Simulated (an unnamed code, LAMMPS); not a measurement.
## Which site? a vacancy of O in amorphous 61SiO2-39B2O3 (mol %) (106 atoms)

Aim: make a vacancy of O at several sites of amorphous 61SiO2-39B2O3 (mol %) (106 atoms), relax each, and compare their energies.

Calculated with the unnamed code; Kohn-Sham DFT, PBE, PAW (set soft_2), plane waves.

## (1) The starting structure

The cell holds 106 atoms: 17 Si, 22 B and 67 O. Cell: a = 11.360 Å, b = 11.360 Å, c = 11.360 Å, α = 90.0°, β = 90.0°, γ = 90.0°. 106 atoms (17 Si, 22 B, 67 O) placed at random at 2.02 g/cm³, melted at 4000 K for 10 ps at fixed volume with the Buckingham and Coulomb pair potential of Guillot and Sator (Geochim. Cosmochim. Acta 71, 1249 (2007)) with the boron terms of Wang et al. (J. Non-Cryst. Solids 498, 294 (2018)). Quenched from 4000 K to 300 K at 100 K/ps and fixed volume, held 5 ps, then minimised at fixed cell.

Limits known from the start: The quench rate of 100 K/ps is orders of magnitude faster than experiment, which tends to freeze in extra defects. The network of bonds at the start is that of the classical potential that made the cell, and needn't be the one that DFT or experiment would give. Sampling is at Γ alone, for a cell whose shortest periodic width is 11 Å.

## (2) Single point at the start

A single point comes first, to see the forces before anything moves.

File input.yaml:

```yaml
crystal:
  lattice:
    - [11.3595, 0.0, 0.0]
    - [0.0, 11.3595, 0.0]
    - [0.0, 0.0, 11.3595]
  atoms:
    - { symbol: Si, position: [0.97237, 0.11568, 0.09882] }
    - { symbol: Si, position: [0.88435, 0.6238, 0.15107] }
    - { symbol: Si, position: [0.17872, 0.41738, 0.34398] }
    - { symbol: Si, position: [0.98976, 0.8549, 0.22319] }
    - { symbol: Si, position: [0.16192, 0.56756, 0.876] }
    - { symbol: Si, position: [0.79397, 0.30317, 0.42676] }
    - { symbol: Si, position: [0.34632, 0.42191, 0.71303] }
    - { symbol: Si, position: [0.48782, 0.04989, 0.95258] }
    - { symbol: Si, position: [0.80354, 0.31078, 0.68736] }
    - { symbol: Si, position: [0.59326, 0.60388, 0.50058] }
    - { symbol: Si, position: [0.92836, 0.56141, 0.63463] }
    - { symbol: Si, position: [0.85525, 0.89642, 0.4583] }
    - { symbol: Si, position: [0.36752, 0.13959, 0.73146] }
    - { symbol: Si, position: [0.43002, 0.22188, 0.1606] }
    - { symbol: Si, position: [0.61785, 0.4903, 0.75248] }
    - { symbol: Si, position: [0.20674, 0.82959, 0.40424] }
    - { symbol: Si, position: [0.66684, 0.99921, 0.33772] }
    - { symbol: B, position: [0.75091, 0.67128, 0.78079] }
    - { symbol: B, position: [0.17583, 0.27798, 0.1502] }
    - { symbol: B, position: [0.30727, 0.99359, 0.54774] }
    - { symbol: B, position: [0.95512, 0.45788, 0.95978] }
    - { symbol: B, position: [0.11841, 0.60601, 0.5048] }
    - { symbol: B, position: [0.91541, 0.22638, 0.889] }
    - { symbol: B, position: [0.38816, 0.46356, 0.46013] }
    - { symbol: B, position: [0.31388, 0.72051, 0.80252] }
    - { symbol: B, position: [0.59993, 0.06867, 0.7436] }
    - { symbol: B, position: [0.30535, 0.57494, 0.08852] }
    - { symbol: B, position: [0.48204, 0.78548, 0.96081] }
    - { symbol: B, position: [0.38625, 0.72442, 0.25798] }
    - { symbol: B, position: [0.75379, 0.16997, 0.22051] }
    - { symbol: B, position: [0.61508, 0.74103, 0.32113] }
    - { symbol: B, position: [0.50975, 0.44736, 0.09668] }
    - { symbol: B, position: [0.41904, 0.77812, 0.59428] }
    - { symbol: B, position: [0.71086, 0.86946, 0.66384] }
    - { symbol: B, position: [0.83578, 0.55303, 0.39963] }
    - { symbol: B, position: [0.44748, 0.11277, 0.39318] }
    - { symbol: B, position: [0.07864, 0.99617, 0.5097] }
    - { symbol: B, position: [0.04757, 0.22875, 0.44239] }
    - { symbol: B, position: [0.64489, 0.63774, 0.06716] }
    - { symbol: O, position: [0.17033, 0.71441, 0.48151] }
    - { symbol: O, position: [0.98168, 0.92292, 0.52176] }
    - { symbol: O, position: [0.68212, 0.58708, 0.83837] }
    - { symbol: O, position: [0.06993, 0.5776, 0.61384] }
    - { symbol: O, position: [0.91763, 0.51822, 0.05934] }
    - { symbol: O, position: [0.47708, 0.46812, 0.75671] }
    - { symbol: O, position: [0.32135, 0.66282, 0.17369] }
    - { symbol: O, position: [0.50321, 0.50351, 0.45163] }
    - { symbol: O, position: [0.0612, 0.11467, 0.48518] }
    - { symbol: O, position: [0.8784, 0.58019, 0.2879] }
    - { symbol: O, position: [0.39767, 0.49432, 0.07624] }
    - { symbol: O, position: [0.97444, 0.73664, 0.14395] }
    - { symbol: O, position: [0.51789, 0.33091, 0.13123] }
    - { symbol: O, position: [0.35441, 0.07646, 0.46344] }
    - { symbol: O, position: [0.72857, 0.2436, 0.31502] }
    - { symbol: O, position: [0.48386, 0.90757, 0.96296] }
    - { symbol: O, position: [0.86956, 0.21943, 0.77541] }
    - { symbol: O, position: [0.92751, 0.34001, 0.93702] }
    - { symbol: O, position: [0.60595, 0.52204, 0.08336] }
    - { symbol: O, position: [0.11274, 0.85664, 0.29903] }
    - { symbol: O, position: [0.33845, 0.27905, 0.72282] }
    - { symbol: O, position: [0.36173, 0.72532, 0.68955] }
    - { symbol: O, position: [0.28268, 0.05159, 0.6579] }
    - { symbol: O, position: [0.77754, 0.44558, 0.41733] }
    - { symbol: O, position: [0.50793, 0.70875, 0.26884] }
    - { symbol: O, position: [0.33774, 0.45652, 0.57222] }
    - { symbol: O, position: [0.70237, 0.77918, 0.74732] }
    - { symbol: O, position: [0.85939, 0.63811, 0.7342] }
    - { symbol: O, position: [0.60085, 0.08209, 0.86634] }
    - { symbol: O, position: [0.15032, 0.38423, 0.20723] }
    - { symbol: O, position: [0.89032, 0.42334, 0.6555] }
    - { symbol: O, position: [0.1912, 0.94532, 0.49465] }
    - { symbol: O, position: [0.19571, 0.69734, 0.82321] }
    - { symbol: O, position: [0.39212, 0.73, 0.89729] }
    - { symbol: O, position: [0.64728, 0.55173, 0.6227] }
    - { symbol: O, position: [0.75302, 0.6711, 0.1137] }
    - { symbol: O, position: [0.50901, 0.71692, 0.53822] }
    - { symbol: O, position: [0.31883, 0.44612, 0.36106] }
    - { symbol: O, position: [0.78914, 0.01744, 0.41282] }
    [... 22 atom lines left out ...]
    - { symbol: O, position: [0.47278, 0.11216, 0.07913] }
    - { symbol: O, position: [0.64737, 0.85859, 0.32164] }
    - { symbol: O, position: [0.38311, 0.89079, 0.56254] }
    - { symbol: O, position: [0.85861, 0.18057, 0.15929] }
    - { symbol: O, position: [0.37795, 0.09522, 0.86859] }
    - { symbol: O, position: [0.66585, 0.98069, 0.68932] }
kpoints:
  mp_grid: { grid: [1, 1, 1] }
hamiltonian:
  xc: pbe
scf:
  occupations: { method: fermi_dirac, width: 0.025 }
output:
  forces: true
```

On the command line:

```sh
> dft run input.yaml --threads 4 --pin off --max-ram 8192MiB --backend cpu --events-out ev --progress --plain --runs-dir out
```

Numbers of over 12 decimals in the logs are rounded to 6 here.

The log of the run:

```text
[...]
Pseudopotentials: kind: paw
Pseudopotential: Si, paw, valence charge 4, recommended cutoff 420 eV (normal), Si.paw
Pseudopotential: B, paw, valence charge 3, recommended cutoff 420 eV (normal), B.paw
Pseudopotential: O, paw, valence charge 6, recommended cutoff 420 eV (normal), O.paw
[... 5 lines on functional and potentials left out ...]
Crystal: 106 atoms, lattice volume = 1465.810 Å³
Basis set: ecut = 420 eV, 28545 PW (Γ), exchange–correlation on 160×160×160 points (8 copies of the dense FFT grid, shifted against one another)
Bands: 374, of which v1, the nominal top of the filled ones, is band 268 counted from 1 (267 counted from 0)
Symmetry: 1 space group operations
Space group: P1 (ITA 1), of the structure as read, at distance tolerance 1.1e-4 Å
k-points: 1
[... 7 lines on functional and potentials left out ...]
Initial density: superposition of atomic densities (neutral atoms: chi_scale 0, normalization atom), corrected by the library's trained network
Initial wavefunctions: pseudopotential atomic-orbital guess
[...]
SCF iter   1: F=—  HF=-52350.583015 eV  |F-HF|=—  |Δ(HF+E_count)|=         —  Δρ=3.03e-3  dr2=1.62e-1  ethr=1.77e-3  ⟨swp⟩=7.0  Hψ=1861  notcnv=0  defer=58
preconditioner: auto → Resta (q_TF=auto, 2.307 Å⁻¹)  ε∞=2.9  [insulator: Δε(μ)=4.509 eV  Ē_g=16.308 eV  σ=0.025 eV  W_gap=1.00  n_scr=304 (ndim 8)  ℏωp=22.5 eV  f_vac=0.245  D(μ)=0.00/eV (n_scr^D=0)  ε∞_Penn≈2.9  vacuum switching on, ρ_ref=1.9e-2 e/Å³]
SCF iter   2: F=—  HF=-52350.543522 eV  |F-HF|=—  |Δ(HF+E_count)|=   3.95e-2  Δρ=1.46e-3  dr2=2.85e-2  ethr=3.03e-5  ⟨swp⟩=3.0  Hψ=556  notcnv=0  defer=102
SCF iter   3: F=—  HF=-52350.545371 eV  |F-HF|=—  |Δ(HF+E_count)|=   1.85e-3  Δρ=6.42e-4  dr2=6.31e-3  ethr=5.32e-6  ⟨swp⟩=3.0  Hψ=492  notcnv=0  defer=39
automatic band count: iteration 3 solves 311 bands in place of 374: the levels show a gap, and the empty bands left out lie too high to hold charge; the band table lists the bands solved (type scf.n_extra_bands for more)
SCF iter   4: F=—  HF=-52350.545070 eV  |F-HF|=—  |Δ(HF+E_count)|=   3.01e-4  Δρ=1.74e-4  dr2=3.70e-4  ethr=1.18e-6  ⟨swp⟩=2.0  Hψ=489  notcnv=0  defer=39
SCF iter   5: F=—  HF=-52350.545191 eV  |F-HF|=—  |Δ(HF+E_count)|=   1.21e-4  Δρ=8.00e-5  dr2=6.24e-5  ethr=6.91e-8  ⟨swp⟩=2.0  Hψ=479  notcnv=0  defer=39
SCF iter   6: F=—  HF=-52350.543480 eV  |F-HF|=—  |Δ(HF+E_count)|=   1.71e-3  Δρ=2.01e-5  dr2=3.82e-6  ethr=1.16e-8  ⟨swp⟩=2.0  Hψ=570  notcnv=0  defer=39
SCF iter   7: F=—  HF=-52350.543482 eV  |F-HF|=—  |Δ(HF+E_count)|=   2.45e-6  Δρ=5.89e-6  dr2=3.72e-7  ethr=7.13e-10  ⟨swp⟩=2.0  Hψ=501  notcnv=0  defer=39
SCF iter   8: F=-52350.543483 eV  HF=-52350.543483 eV  |F-HF|=2.29e-8  |Δ(HF+E_count)|=   1.37e-7  Δρ=2.46e-6  dr2=6.46e-8  ethr=1.87e-11  ⟨swp⟩=5.0  Hψ=1059  notcnv=0
SCF 1 converged in 8 iterations: F = -52350.543483 eV  dr2 = 6.46e-8
[...]
SCF converged after 8 iterations
Free energy (F): -52350.543483 eV
Harris-Foulkes:  -52350.543483 eV  (|F-HF|=2.29e-8)
Internal energy: -52350.543483 eV  (E = F + TS)
E sigma→0 (E₀):  -52350.543483 eV
Fermi energy:    3.617949 eV
--- Per-component energies (eV) ---
[...]
Σ components = -52350.543483   (vs F -52350.543483, Δ=0.00e0)
--- Forces (eV/Å), atoms counted from 1 ---
  atom   1  Si    -0.39691310     0.87538902     0.82475251
  atom   2  Si    -0.77073472    -0.51710456     0.51486774
  atom   3  Si    -0.08522575    -0.39929345     1.19988063
  atom   4  Si    -0.18181162     0.21064984     1.52392441
[...]
atom 106  O      0.43735333    -0.19691365    -0.38472872
  max |Σ_I F_I| component: 5.59e-5 eV/Å
```

It took 41 s on 4 threads of Intel Xeon at 2.50GHz (Skylake/Cascade Lake), shared host; peak memory 1.8 GiB.

The column dr2 measures how far the density is from self-consistency, as an energy; F and HF (Harris–Foulkes) agree once it is small.

The r.m.s. force at the start is 0.76 eV/Å.

## (3) Relaxation

The atoms are relaxed in the fixed cell, aiming at the force tolerance of the input.

File input.yaml:

```yaml
crystal:
  lattice:
    - [11.3595, 0.0, 0.0]
    - [0.0, 11.3595, 0.0]
    - [0.0, 0.0, 11.3595]
  atoms:
    [... the 106 atom lines of step 2 ...]
kpoints:
  mp_grid: { grid: [1, 1, 1] }
hamiltonian:
  xc: pbe
scf:
  occupations: { method: fermi_dirac, width: 0.025 }
output:
  forces: true
relax:
  f_tol: 0.05
  max_steps: 150
```

The log of the run:

```text
[...]
Crystal: 106 atoms, lattice volume = 1465.810 Å³
Basis set: ecut = 420 eV, 28545 PW (Γ), exchange–correlation on 160×160×160 points (8 copies of the dense FFT grid, shifted against one another)
Bands: 374, of which v1, the nominal top of the filled ones, is band 268 counted from 1 (267 counted from 0)
Symmetry: 1 space group operations
[...]
k-points: 1
[...]
SCF iter   1: F=—  HF=-52350.583015 eV  |F-HF|=—  |Δ(HF+E_count)|=         —  Δρ=3.03e-3  dr2=1.62e-1  ethr=1.77e-3  ⟨swp⟩=7.0  Hψ=1861  notcnv=0  defer=58
[...]
SCF iter   5: F=—  HF=-52350.543483 eV  |F-HF|=—  |Δ(HF+E_count)|=   9.93e-5  Δρ=8.05e-5  dr2=6.28e-5  ethr=6.93e-8  ⟨swp⟩=2.0  Hψ=479  notcnv=0  defer=102
SCF iter   6: F=-52350.543481 eV  HF=-52350.543480 eV  |F-HF|=1.44e-6  |Δ(HF+E_count)|=   2.59e-6  Δρ=1.98e-5  dr2=3.77e-6  ethr=1.17e-8  ⟨swp⟩=4.0  Hψ=1075  notcnv=0
SCF 1 converged in 6 iterations: F = -52350.543481 eV  dr2 = 3.77e-6
[...]
relax step   1: F+E_penalty+E_count = -52350.54348146 eV  Δ(F+E_penalty+E_count) = +0.000e0 eV  max|allowed force component| = 3.022e0 eV/Å  Δτ_max = 0.0000 Å  (6 SCF iters, dr2 threshold 6.25e-5 eV, accepted)
[...]
relax step   2: F+E_penalty+E_count = -52353.87069968 eV  Δ(F+E_penalty+E_count) = -3.327e0 eV  max|allowed force component| = 1.830e0 eV/Å  Δτ_max = 0.1946 Å  (7 SCF iters, dr2 threshold 1.00e-4 eV, accepted)
[...]
relax step   3: F+E_penalty+E_count = -52355.33242496 eV  Δ(F+E_penalty+E_count) = -1.462e0 eV  max|allowed force component| = 7.599e-1 eV/Å  Δτ_max = 0.1492 Å  (6 SCF iters, dr2 threshold 1.00e-4 eV, accepted)
relax step   4: F+E_penalty+E_count = -52356.14848177 eV  Δ(F+E_penalty+E_count) = -8.161e-1 eV  max|allowed force component| = 5.169e-1 eV/Å  Δτ_max = 0.2000 Å  (6 SCF iters, dr2 threshold 9.96e-5 eV, accepted)
relax step   5: F+E_penalty+E_count = -52356.51137434 eV  Δ(F+E_penalty+E_count) = -3.629e-1 eV  max|allowed force component| = 4.069e-1 eV/Å  Δτ_max = 0.2000 Å  (6 SCF iters, dr2 threshold 4.61e-5 eV, accepted)
relax step   6: F+E_penalty+E_count = -52356.76910656 eV  Δ(F+E_penalty+E_count) = -2.577e-1 eV  max|allowed force component| = 3.518e-1 eV/Å  Δτ_max = 0.1957 Å  (6 SCF iters, dr2 threshold 7.66e-5 eV, accepted)
relax step   7: F+E_penalty+E_count = -52356.99882133 eV  Δ(F+E_penalty+E_count) = -2.297e-1 eV  max|allowed force component| = 3.871e-1 eV/Å  Δτ_max = 0.2000 Å  (6 SCF iters, dr2 threshold 7.67e-5 eV, accepted)
relax step   8: F+E_penalty+E_count = -52357.23671785 eV  Δ(F+E_penalty+E_count) = -2.379e-1 eV  max|allowed force component| = 2.071e-1 eV/Å  Δτ_max = 0.2000 Å  (6 SCF iters, dr2 threshold 1.00e-4 eV, accepted)
relax step   9: F+E_penalty+E_count = -52357.38119485 eV  Δ(F+E_penalty+E_count) = -1.445e-1 eV  max|allowed force component| = 1.404e-1 eV/Å  Δτ_max = 0.2000 Å  (7 SCF iters, dr2 threshold 1.23e-5 eV, accepted)
relax step  10: F+E_penalty+E_count = -52357.48871106 eV  Δ(F+E_penalty+E_count) = -1.075e-1 eV  max|allowed force component| = 2.518e-1 eV/Å  Δτ_max = 0.2000 Å  (7 SCF iters, dr2 threshold 5.64e-6 eV, accepted)
relax step  11: F+E_penalty+E_count = -52357.47207126 eV  Δ(F+E_penalty+E_count) = +1.664e-2 eV  max|allowed force component| = 7.421e-1 eV/Å  Δτ_max = 0.1952 Å  (7 SCF iters, dr2 threshold 2.91e-5 eV, rejected (line search))
relax step  12: F+E_penalty+E_count = -52357.55444843 eV  Δ(F+E_penalty+E_count) = -6.574e-2 eV  max|allowed force component| = 1.956e-1 eV/Å  Δτ_max = 0.0976 Å  (9 SCF iters, accepted)
relax step  13: F+E_penalty+E_count = -52357.61913063 eV  Δ(F+E_penalty+E_count) = -6.468e-2 eV  max|allowed force component| = 3.130e-1 eV/Å  Δτ_max = 0.0971 Å  (6 SCF iters, dr2 threshold 2.31e-5 eV, accepted)
relax step  14: F+E_penalty+E_count = -52357.70420443 eV  Δ(F+E_penalty+E_count) = -8.507e-2 eV  max|allowed force component| = 2.944e-1 eV/Å  Δτ_max = 0.1500 Å  (6 SCF iters, dr2 threshold 5.91e-5 eV, accepted)
relax step  15: F+E_penalty+E_count = -52357.81908079 eV  Δ(F+E_penalty+E_count) = -1.149e-1 eV  max|allowed force component| = 2.255e-1 eV/Å  Δτ_max = 0.2000 Å  (6 SCF iters, dr2 threshold 7.67e-5 eV, accepted)
relax step  16: F+E_penalty+E_count = -52357.95474384 eV  Δ(F+E_penalty+E_count) = -1.357e-1 eV  max|allowed force component| = 2.047e-1 eV/Å  Δτ_max = 0.2000 Å  (7 SCF iters, dr2 threshold 2.98e-5 eV, accepted)
relax step  17: F+E_penalty+E_count = -52358.02852990 eV  Δ(F+E_penalty+E_count) = -7.379e-2 eV  max|allowed force component| = 2.256e-1 eV/Å  Δτ_max = 0.2000 Å  (7 SCF iters, dr2 threshold 2.46e-5 eV, accepted)
relax step  18: F+E_penalty+E_count = -52358.08070453 eV  Δ(F+E_penalty+E_count) = -5.217e-2 eV  max|allowed force component| = 1.871e-1 eV/Å  Δτ_max = 0.2000 Å  (7 SCF iters, dr2 threshold 4.19e-5 eV, accepted)
relax step  19: F+E_penalty+E_count = -52358.13089396 eV  Δ(F+E_penalty+E_count) = -5.019e-2 eV  max|allowed force component| = 1.356e-1 eV/Å  Δτ_max = 0.2000 Å  (7 SCF iters, dr2 threshold 2.40e-5 eV, accepted)
relax step  20: F+E_penalty+E_count = -52358.15833143 eV  Δ(F+E_penalty+E_count) = -2.744e-2 eV  max|allowed force component| = 1.161e-1 eV/Å  Δτ_max = 0.1806 Å  (7 SCF iters, dr2 threshold 9.67e-6 eV, accepted)
relax step  21: F+E_penalty+E_count = -52358.16391746 eV  Δ(F+E_penalty+E_count) = -5.586e-3 eV  max|allowed force component| = 1.650e-1 eV/Å  Δτ_max = 0.0863 Å  (6 SCF iters, dr2 threshold 7.09e-6 eV, accepted)
relax step  22: F+E_penalty+E_count = -52358.16710382 eV  Δ(F+E_penalty+E_count) = -3.186e-3 eV  max|allowed force component| = 1.252e-1 eV/Å  Δτ_max = 0.0212 Å  (5 SCF iters, dr2 threshold 1.99e-5 eV, accepted)
relax step  23: F+E_penalty+E_count = -52358.17312121 eV  Δ(F+E_penalty+E_count) = -6.017e-3 eV  max|allowed force component| = 8.614e-2 eV/Å  Δτ_max = 0.1097 Å  (6 SCF iters, dr2 threshold 9.03e-6 eV, accepted)
relax step  24: F+E_penalty+E_count = -52358.17435637 eV  Δ(F+E_penalty+E_count) = -1.235e-3 eV  max|allowed force component| = 5.218e-2 eV/Å  Δτ_max = 0.0535 Å  (6 SCF iters, dr2 threshold 3.51e-6 eV, accepted)
relax step  25: F+E_penalty+E_count = -52358.18111737 eV  Δ(F+E_penalty+E_count) = -6.761e-3 eV  max|allowed force component| = 4.718e-2 eV/Å  Δτ_max = 0.1307 Å  (8 SCF iters, accepted)
relax step  26: F+E_penalty+E_count = -52358.18421620 eV  Δ(F+E_penalty+E_count) = -3.099e-3 eV  max|allowed force component| = 8.549e-2 eV/Å  Δτ_max = 0.0917 Å  (8 SCF iters, accepted)
relax step  27: F+E_penalty+E_count = -52358.18641912 eV  Δ(F+E_penalty+E_count) = -2.203e-3 eV  max|allowed force component| = 8.870e-2 eV/Å  Δτ_max = 0.0308 Å  (5 SCF iters, dr2 threshold 5.97e-6 eV, accepted)
relax step  28: F+E_penalty+E_count = -52358.18879449 eV  Δ(F+E_penalty+E_count) = -2.375e-3 eV  max|allowed force component| = 8.601e-2 eV/Å  Δτ_max = 0.0824 Å  (6 SCF iters, dr2 threshold 7.87e-6 eV, accepted)
relax step  29: F+E_penalty+E_count = -52358.19110186 eV  Δ(F+E_penalty+E_count) = -2.307e-3 eV  max|allowed force component| = 7.785e-2 eV/Å  Δτ_max = 0.0377 Å  (5 SCF iters, dr2 threshold 6.96e-6 eV, accepted)
relax step  30: F+E_penalty+E_count = -52358.18147983 eV  Δ(F+E_penalty+E_count) = +9.622e-3 eV  max|allowed force component| = 2.269e-1 eV/Å  Δτ_max = 0.2000 Å  (7 SCF iters, dr2 threshold 4.97e-6 eV, rejected (line search))
relax step  31: F+E_penalty+E_count = -52358.19477403 eV  Δ(F+E_penalty+E_count) = -3.672e-3 eV  max|allowed force component| = 5.322e-2 eV/Å  Δτ_max = 0.0550 Å  (9 SCF iters, accepted)
relax step  32: F+E_penalty+E_count = -52358.19566421 eV  Δ(F+E_penalty+E_count) = -8.902e-4 eV  max|allowed force component| = 4.044e-2 eV/Å  Δτ_max = 0.0409 Å  (8 SCF iters, accepted)
[...]
relax step  33: F+E_penalty+E_count = -52358.19540239 eV  Δ(F+E_penalty+E_count) = +2.618e-4 eV  max|allowed force component| = 4.985e-2 eV/Å  Δτ_max = 0.0558 Å  (8 SCF iters, accepted)
SCF converged after 8 iterations
Free energy (F): -52358.195402 eV
[...]
Internal energy: -52358.195402 eV  (E = F + TS)
E sigma→0 (E₀):  -52358.195402 eV
Fermi energy:    3.398471 eV
[...]
Σ components = -52358.195402   (vs F -52358.195402, Δ=0.00e0)
--- Forces (eV/Å), atoms counted from 1 ---
  atom   1  Si    -0.00925025     0.00097617     0.01202187
  atom   2  Si     0.01383660    -0.01281200    -0.01155282
  atom   3  Si     0.01733726    -0.00062311    -0.00597785
  atom   4  Si     0.01639340     0.00064752     0.00368620
[...]
atom 106  O      0.00018546    -0.00544817    -0.00316641
  max |Σ_I F_I| component: 5.64e-5 eV/Å
--- Relaxed structure (33 steps of the walk, 31 accepted, 0 SCFs on fresh bases) ---
  F+E_penalty+E_count = -52358.19540239 eV   max|allowed force component| = 4.985e-2 eV/Å
  atoms:
    - { symbol: Si, position: [0.959747, 0.136347, 0.096036] }
    - { symbol: Si, position: [0.845674, 0.639757, 0.125668] }
    - { symbol: Si, position: [0.182088, 0.412488, 0.362181] }
    - { symbol: Si, position: [0.968065, 0.870882, 0.205492] }
[...]
- { symbol: O, position: [0.724891, 0.992806, 0.708614] }
```

It took 17 min on 4 threads; peak memory 1.8 GiB.

The relaxation converged after 33 steps, 7.65 eV below its start, with a largest force component of 0.050 eV/Å.

(Continued in part 2 of 3.)

[Logs are printed without paths, hosts, clocks, repeated set-up lines and the standing remarks that a program may print on its own settings, such as how far it seeks lower states.]

[Hosts, paths, dates, database ids (printed as entryN), source tags and the programs' standing remarks are cut or masked in the printed files.]
